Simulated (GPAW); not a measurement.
# CaP2Pd2 (I4/mmm): the Pd L₃ absorption edge, part 3 of 3

What does one-electron theory with a core hole give for the Pd L₃ edge of CaP2Pd2 (I4/mmm)?

GPAW 26.7.0; X-ray absorption from dipole matrix elements to empty bands, plane-wave PAW LDA.

So far. Step 3 (Spectrum without a core hole, Pd atom 1): Main maxima below 30 eV (height): 3.8 eV (1.71) and 22.8 eV (0.86). At an L edge the dipole rule selects empty d (and weakly s) states on the absorber, and the strong line at the onset measures the empty part of its d band. Step 5 (Spectrum with XCH, Pd atom 1): Main maxima below 30 eV (height): 3.6 eV (1.55), 16.6 eV (1.02) and 22.2 eV (1.07). 

## (8) Supercell without a hole, the energy reference

Level of this step: plane-wave PAW DFT, LDA, self-consistent field (GPAW).

The cell and mesh change for the next run, so it gets a reference energy of its own.

scf.py

```python
import numpy as np
from ase import Atoms
from ase.parallel import parprint, paropen
from gpaw import GPAW, PW, FermiDirac, Mixer, MixerDif, setup_paths
from gpaw.test import gen
setup_paths.insert(0, '.')
gen('Pd', name='nch2p', xcname='LDA', corehole=(2, 1, 0), write_xml=True)
from gpaw.mpi import world
world.barrier()

atoms = Atoms('Pd4Ca2P4',
    cell=[[-2.07772567, 2.07772567, 4.83534148],
     [2.07772567, -2.07772567, 4.83534148],
     [4.15545134, 4.15545134, 0]],
    scaled_positions=[[0, 0.5, 0.25],
     [0.5, 0, 0.75],
     [0.5, 0, 0.25],
     [0, 0.5, 0.75],
     [0, 0, 0],
     [0.5, 0.5, 0.5],
     [0.38810132, 0.38810132, 0],
     [0.88810132, 0.88810132, 0.5],
     [0.61189868, 0.61189868, 0],
     [0.11189868, 0.11189868, 0.5]],
    pbc=True)
atoms.calc = calc = GPAW(legacy_gpaw=True, mode=PW(430, force_complex_dtype=True), xc='LDA', setups={0: 'nch2p'},
    kpts={'size': (3, 3, 3), 'gamma': True}, occupations=FermiDirac(0.1),
    charge=0, mixer=Mixer(0.1, 5, 50), maxiter=150,
    convergence={'density': 0.0001, 'eigenstates': 1e-6}, txt='scf.txt')
energy = atoms.get_potential_energy() + calc.get_reference_energy()
ef = calc.get_fermi_level()
out = dict(energy=energy, fermi=ef, forces=atoms.get_forces().tolist())
parprint(f'all-electron energy {energy:.4f} eV, Fermi level {ef:.4f} eV')
ev = np.array([[calc.get_eigenvalues(k, s) for k in range(len(calc.get_ibz_k_points()))] for s in range(calc.get_number_of_spins())])
out['homo'], out['lumo'], out['counts'] = ev[ev < ef].max(), ev[ev > ef].min(), sorted(set((ev < ef).sum((0, 2)).tolist()))
out['filled'] = (ev[:, 0] < ef).sum(1).tolist()
import json
with paropen('out.json', 'w') as f:
    json.dump(out, f)
```

Started as:

```
$ OMP_NUM_THREADS=1 mpirun -n 4 gpaw python scf.py
```

Numbers of over 12 decimals in the logs are rounded to 6 here.

Log:

```text
Input parameters:
  convergence: {density: 0.0001,
                eigenstates: 1e-06}
  kpts: {gamma: True,
         size: (3, 3, 3)}
  maxiter: 150
  mixer: {backend: pulay,
          beta: 0.1,
          method: separate,
          nmaxold: 5,
          weight: 50}
  mode: {ecut: 430.0,
         force_complex_dtype: True,
         name: pw}
  occupations: {fixmagmom: False,
                name: fermi-dirac,
[...]
*s    :     0.867555
4p(6) :    -1.887839     0.106328
5p(0) :    -0.013094     0.999271
4d(10):    -0.158303     0.497587
*d    :     0.841697
--------------------------------

Diagonalizing with gridspacing h=0.050

state   all-electron     PAW
-------------------------------
5s:      -0.132445    -0.132631
4p:      -1.887839    -1.888259
4d:      -0.158303    -0.159049
*f:                    0.072864
-------------------------------
all-electron energy -622474.2286 eV, Fermi level 8.6414 eV
[key lines of the parts left out:]
Converged after 14 iterations.
Dipole moment: (0.000000, 0.000000, 0.000000) |e|*Ang
Free energy:    -58.742819
Fermi level: 8.64139
```

Wall time 18 s (4 MPI ranks of Intel Xeon Platinum 8375C at 2.90GHz (Ice Lake), shared host); peak memory 0.23 GiB.

Reference energy: -622474.229 eV with the cores included.

## (9) Spectrum with XCH, Pd atom 1

A test of how far the result depends on this setting.

Changed against the first core-hole run: k-point spacing of the field to 0.6.

xas.py

```python
import numpy as np
from ase import Atoms
from ase.parallel import parprint, paropen
from gpaw import GPAW, PW, FermiDirac, Mixer, MixerDif, setup_paths
from gpaw.test import gen
setup_paths.insert(0, '.')
gen('Pd', name='fch2p', xcname='LDA', corehole=(2, 1, 1), write_xml=True)
from gpaw.mpi import world
world.barrier()

atoms = Atoms('Pd4Ca2P4',
    cell=[[-2.07772567, 2.07772567, 4.83534148],
     [2.07772567, -2.07772567, 4.83534148],
     [4.15545134, 4.15545134, 0]],
    scaled_positions=[[0, 0.5, 0.25],
     [0.5, 0, 0.75],
     [0.5, 0, 0.25],
     [0, 0.5, 0.75],
     [0, 0, 0],
     [0.5, 0.5, 0.5],
     [0.38810132, 0.38810132, 0],
     [0.88810132, 0.88810132, 0.5],
     [0.61189868, 0.61189868, 0],
     [0.11189868, 0.11189868, 0.5]],
    pbc=True)
atoms.calc = calc = GPAW(legacy_gpaw=True, mode=PW(430, force_complex_dtype=True), xc='LDA', setups={0: 'fch2p'},
    kpts={'size': (3, 3, 3), 'gamma': True}, occupations=FermiDirac(0.1),
    charge=-1, mixer=Mixer(0.1, 5, 50), maxiter=150,
    convergence={'density': 0.0001, 'eigenstates': 1e-6}, txt='scf.txt')
energy = atoms.get_potential_energy() + calc.get_reference_energy()
ef = calc.get_fermi_level()
out = dict(energy=energy, fermi=ef, forces=atoms.get_forces().tolist())
parprint(f'all-electron energy {energy:.4f} eV, Fermi level {ef:.4f} eV')
ev = np.array([[calc.get_eigenvalues(k, s) for k in range(len(calc.get_ibz_k_points()))] for s in range(calc.get_number_of_spins())])
out['homo'], out['lumo'], out['counts'] = ev[ev < ef].max(), ev[ev > ef].min(), sorted(set((ev < ef).sum((0, 2)).tolist()))
out['filled'] = (ev[:, 0] < ef).sum(1).tolist()

from ase.units import Ha
from gpaw.xas import dipole_matrix_elements
nb = int(calc.get_number_of_electrons() / 2) + 122
top, nb = nb, nb + 8 + nb // 12
nscf = calc.fixed_density(kpts={'size': (5, 5, 5), 'gamma': True}, nbands=nb,
    convergence={'bands': top, 'eigenstates': 5e-3}, maxiter=60, txt='nscf.txt')
cell = atoms.cell.array
ops = [cell.T @ U.T @ np.linalg.inv(cell.T) for U in nscf.wfs.kd.symmetry.op_scc]
E = np.arange(-6, 34, 0.1)
fwhm = np.interp(E, [4, 25], [2.25, 3.5])
Y, X, zero, highest = 0, 0, 1e9, 1e9
for spin in range(nscf.get_number_of_spins()):
    wfs = nscf.wfs
    mine = wfs.bd.get_slice()  # this rank's bands
    A = dipole_matrix_elements(wfs.setups[0])
    eps = np.zeros((wfs.kd.nibzkpts, nb))
    d = np.zeros((3, A.shape[1], wfs.kd.nibzkpts, nb), complex)
    for kpt in wfs.kpt_u:
        if kpt.s == spin and 0 in kpt.P_ani:
            eps[kpt.k, mine] = kpt.eps_n * Ha
            d[:, :, kpt.k, mine] = (kpt.weight * wfs.nspins / 2) ** 0.5 * np.inner(A, kpt.P_ani[0])
    world.sum(eps)
    world.sum(d)
    T = np.einsum('amkn,bmkn->abkn', d, d.conj()).real
    T = sum(np.einsum('ai,ijkn,bj->abkn', R, T, R) for R in ops) / len(ops)
    empty = eps > ef
    zero, highest = min(zero, eps[empty].min()), min(highest, eps[:, top - 1].min())
    lines = [(eps, T, empty)] if spin == 0 else lines + [(eps, T, empty)]
for eps, T, empty in lines:
    f = np.einsum('aakn->akn', T).reshape(3, -1)
    x = eps.ravel() - zero
    w = np.interp(x, E, fwhm) / 2.35482
    g = np.exp(-0.5 * ((E[:, None] - x) / w) ** 2) / (w * (2 * np.pi) ** 0.5)
    Y = Y + (f * empty.ravel()) @ g.T
    X = X + (f * ~empty.ravel()) @ g.T
out.update(E=E.round(2).tolist(), xas=Y.tolist(), xes=X.tolist(), zero=zero, valid=highest - zero, nk=len(eps), nb=nb)
for i in range(0, len(E), 10):
    parprint(f'{E[i]:7.2f}', *(f'{v:10.3e}' for v in Y[:, i]))
import json
with paropen('out.json', 'w') as f:
    json.dump(out, f)
```

Started as:

```
$ OMP_NUM_THREADS=1 mpirun -n 4 gpaw python xas.py
```

Log:

```text
Input parameters:
  charge: -1
  convergence: {density: 0.0001,
                eigenstates: 1e-06}
  kpts: {gamma: True,
         size: (3, 3, 3)}
  maxiter: 150
  mixer: {backend: pulay,
          beta: 0.1,
          method: separate,
          nmaxold: 5,
          weight: 50}
  mode: {ecut: 430.0,
         force_complex_dtype: True,
         name: pw}
  occupations: {fixmagmom: False,
[...]
*d    :     0.410604
--------------------------------

Diagonalizing with gridspacing h=0.050

state   all-electron     PAW
-------------------------------
5s:      -0.414986    -0.415297
4p:      -2.413100    -2.413438
4d:      -0.589396    -0.590147
*f:                   -0.016713
-------------------------------
all-electron energy -619259.5612 eV, Fermi level 8.7644 eV
[...]
32.00  4.326e-06  4.326e-06  4.213e-06
  33.00  4.385e-06  4.385e-06  4.341e-06
[key lines of the parts left out:]
Converged after 16 iterations.
Dipole moment: (-0.125949, -0.125949, 0.000000) |e|*Ang
Free energy:    -63.788570
Fermi level: 8.76438
```

Run time: 92 s. Hardware: 4 MPI ranks; peak memory 0.45 GiB.

```csv
E (eV),first run,this run
-2.0,0.02,0.02
-1.0,0.17,0.17
0.0,0.54,0.54
1.0,0.97,0.96
2.0,1.26,1.25
3.0,1.49,1.48
4.0,1.52,1.52
5.0,1.25,1.26
6.0,1.05,1.05
7.0,0.99,0.99
8.0,0.86,0.86
9.0,0.72,0.72
10.0,0.73,0.73
11.0,0.83,0.83
12.0,0.87,0.87
13.0,0.86,0.86
14.0,0.85,0.85
15.0,0.92,0.91
16.0,1.01,1.00
17.0,1.02,1.02
18.0,0.98,0.98
19.0,0.99,0.99
20.0,1.02,1.02
21.0,1.05,1.05
22.0,1.07,1.07
23.0,1.06,1.06
24.0,1.02,1.02
25.0,0.95,0.95
26.0,0.89,0.89
27.0,0.85,0.85
28.0,0.85,0.85
29.0,0.90,0.90
30.0,0.96,0.96
31.0,1.01,1.01
32.0,1.05,1.05
```

Against the first run the r.m.s. difference is 0 %. The highest intensity below 24 eV stays at 3.6 eV.

The photon energy of the zero moves by -0.08 eV.

## (10) What the core hole does

Both curves are counted from their own zero, so only the shift of weight within the empty states shows.

```csv
E (eV),no hole,XCH
-2.0,0.04,0.02
-1.0,0.31,0.17
0.0,0.92,0.54
1.0,1.37,0.97
2.0,1.49,1.26
3.0,1.62,1.49
4.0,1.71,1.52
5.0,1.44,1.25
6.0,1.14,1.05
7.0,1.03,0.99
8.0,0.89,0.86
9.0,0.71,0.72
10.0,0.66,0.73
11.0,0.72,0.83
12.0,0.76,0.87
13.0,0.74,0.86
14.0,0.73,0.85
15.0,0.75,0.92
16.0,0.82,1.01
17.0,0.84,1.02
18.0,0.82,0.98
19.0,0.81,0.99
20.0,0.83,1.02
21.0,0.85,1.05
22.0,0.86,1.07
23.0,0.86,1.06
24.0,0.85,1.02
25.0,0.81,0.95
26.0,0.76,0.89
27.0,0.73,0.85
28.0,0.72,0.85
29.0,0.73,0.90
30.0,0.75,0.96
31.0,0.78,1.01
32.0,0.80,1.05
```

With each curve scaled to its own mean, the area from −2 to 6 eV with the hole is 7.7 against 9.5, and the centre of weight from −1 to 20 eV moves by +1.0 eV (first and strongest maxima below 20 eV: 3.8 eV (1.71) without the hole, 3.6 eV (1.55) and 16.6 eV (1.02) with it): the near-edge weight falls against the higher-lying part.

## (11) Results

- absorber and edge: Pd L₃, atom 1 of the ground-state input (counted from 1)
- surroundings: 4 P at 2.47 Å, 4 Pd at 2.94 Å and 4 Ca at 3.19 Å (distorted cuboctahedral, site symmetry -4m2)
- highest intensity below 24 eV: 3.6 eV above the zero, height 1.55

**Reading.** The Pd L₃ edge of atom 1, with 4 P at 2.47 Å, 4 Pd at 2.94 Å and 4 Ca at 3.19 Å (distorted cuboctahedral, site symmetry -4m2), has its highest intensity of the first 24 eV at 3.6 eV above the zero, 1.5 times the mean level of the first 20 eV (Gaussian full width 2.25 eV up to 4 eV, rising linearly to 3.5 eV at 25 eV). With each curve scaled to its own mean, the area from −2 to 6 eV with the hole is 7.7 against 9.5, and the centre of weight from −1 to 20 eV moves by +1.0 eV (first and strongest maxima below 20 eV: 3.8 eV (1.71) without the hole, 3.6 eV (1.55) and 16.6 eV (1.02) with it): the near-edge weight falls against the higher-lying part. A cell with holes 4.2 Å apart changes the curve by 2 % r.m.s. (2 % after the best shift). Changing the k-point spacing of the field to 0.6 alters the shape by 0 % r.m.s., so this setting is converged. At the Pd L₃ edge of atom 1 polarisation matters most near 1.4 eV, where the curves differ by 0.3 on this scale. Only the L₃ part is meant: spin–orbit coupling of the core level isn't computed and the L₂ copy isn't added. The script folds with a Gaussian, whereas the core hole's own line is a Lorentzian, so the onset is too steep and the first peak too high. The holes are only 5.7 Å apart, so the shape is probably not converged with cell size; no larger cell was run here. The structure is a computed Materials Project entry and may be a hypothetical form.

[Banner, clock and machine lines of the logs are left out without a mark of their own.]

[Logs are printed without paths, hosts, clocks, repeated set-up lines and the standing remarks that a program may print on its own settings, such as how far it seeks lower states.]

[Hosts, paths, dates, database ids (printed as entryN), source tags and the programs' standing remarks are cut or masked in the printed files.]

[Lists of maxima count a maximum above −3 eV only where it reaches 4 % of the highest in the window and stands out from its surroundings by 2 % of it (1.5 % where it reaches 55 %); shoulders and weaker maxima are passed over, and of the rest the first, up to two pre-edge ones and the few strongest are named.]
